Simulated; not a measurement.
# ρ(T) of BaSi2 (P-3m1) in two numbers

Wanted: a compact model of ρ(T) for BaSi2 (P-3m1) and a check of it.

The resistivities were computed with an electronic-structure code (DFT PBEsol, scalar-relativistic, plane waves, PAW; PAW set soft_1) from the linearised Boltzmann equation with harmonic phonons, on q 3×3×3, k 15×15×9, scattering 24×24×16; the fit below is done by hand on them.

### 1. The data

Symmetry: P-3m1, No. 164, trigonal system. Conventional cell: a = 4.032 Å, b = 4.032 Å, c = 5.214 Å, α = 90.00°, β = 90.00°, γ = 120.00°. Ba on site a has 12 Si at 3.27 to 3.74 Å as nearest neighbours. Around Si on site d lie 3 Si at 2.41 Å and 6 Ba at 3.27 to 3.74 Å.

This is the relaxed cell of the run, from steps not shown here.

The mean resistivity of the three axes from 50 to 800 K, with one row held back; the colder rows stay outside the fit and test it at the end:

```
T (K)  ρ (μΩ cm)
   50      1.139
   80      3.668
  100      5.767
  150      11.47
  200      17.25
  273      25.51
  300          ?
  400      39.47
  500      50.29
  600      61.04
  800      82.53
```

### 2. Model and fit

Bloch and Grüneisen's form is ρ(T) = A (T/Θ)⁵ J₅(Θ/T), with J₅(z) the integral of x⁵/((eˣ − 1)(1 − e⁻ˣ)) from 0 to z. It goes as T⁵ far below Θ and as A T/(4Θ) far above. For a trial Θ the best A is the geometric mean of ρ/[(T/Θ)⁵ J₅] over the rows, and the scatter of that ratio measures the fit:

| Θ (K) | A (μΩ cm) | scatter (%) |
| --- | --- | --- |
| 182 | 59.80 | 27.1 |
| 244 | 87.80 | 14.6 |
| 274 | 103.6 | 8.4 |
| 304 | 121.2 | 4.8 |
| 334 | 140.7 | 8.8 |
| 380 | 174.9 | 19.1 |
| 456 | 244.5 | 37.1 |

The scatter is least at Θ = 304 K, with A = 121.2 μΩ cm (4.8 % r.m.s.).

```
T (K)  computed    fit
   50     1.139  1.056
   80     3.668  3.929
  100     5.767  6.214
  150     11.47  12.00
  200     17.25  17.58
  273     25.51  25.42
  400     39.47  38.61
  500     50.29  48.82
  600     61.04  58.95
  800     82.53  79.10
```

### 3. The row held back

At T = 300 K, Θ/T = 1.013, J₅ = 0.2491 and (T/Θ)⁵ = 0.9359, so the fit gives 28.26 μΩ cm. The computed value is 28.52 μΩ cm: the fit is off by -0.91 %. Outside its range, at 20 K, it gives 0.0185 against 0.0387 μΩ cm computed, 0.48 times that; at that temperature the run's own test moves by 15 % between meshes in the component that moves most. Among the rows used, the largest miss is +7.8 %, at 100 K.

### 4. What the two numbers mean

Θ = 304 K is 1.32 times ħω_log/k_B (231 K) and 0.51 of the highest phonon frequency (598 K). The high-temperature slope of the fit, A/(4Θ), is 0.0997 μΩ cm/K. The same slope from the run's transport coupling and plasma energy, 2π k_B λ_tr/(ħ ε₀ ω_p²) with λ_tr = 0.420, 0.420, 0.465 (xx, yy, zz) and ħω_p = 4.24, 4.24, 3.36 (xx, yy, zz) eV, is 0.118 μΩ cm/K in the mean of the axes, +18.4 % from it. For comparison, the computed rows rise by 0.107 μΩ cm/K between the two hottest.

### 5. Results

```yaml
theta: 304 K
a: 121.2 μΩ cm
scatter_of_the_fit: 4.8 %
held_back_row_at_300_k_fit_against_computed: 28.26 against 28.52 μΩ cm
```

**Reading.** Two numbers, Θ = 304 K and A = 121 μΩ cm, hold the computed ρ(T) from 50 to 800 K within 4.77 % r.m.s. and predict the held-back row within 0.91 %. At 20 K, outside the rows fitted, it gives 0.48 times the computed value. The misses are not random: the largest is +7.8 %, at 100 K. By the run's own test the resistivity at 300 K moves by 9 % between its two finest scattering meshes, in the component that moves most. The mean hides an anisotropy: at 300 K the components are 22.6, 22.6, 40.4 (xx, yy, zz) μΩ cm. The relaxed volume lies -2.9 % from the database entry, whose temperature is not recorded here; volume shifts the phonons and ρ. The fit describes the calculation: impurities, thermal expansion, changes of phase and anharmonicity are in neither.

Cost of the run (DFPT phonons and electron-phonon coupling, PBEsol, BaSi2, 3 atoms, k-mesh 15×15×9, cutoff 420 eV, q-mesh 3×3×3, dense mesh 24×24×16): 83 s of wall time on 1 × NVIDIA GB200 (shared by up to 2 runs) with 16 threads of Arm Neoverse V2, shared host.

[Logs are printed without paths, hosts, clocks, repeated set-up lines and the standing remarks that a program may print on its own settings, such as how far it seeks lower states.]

[Hosts, paths, dates, database ids (printed as entryN), source tags and the programs' standing remarks are cut or masked in the printed files.]
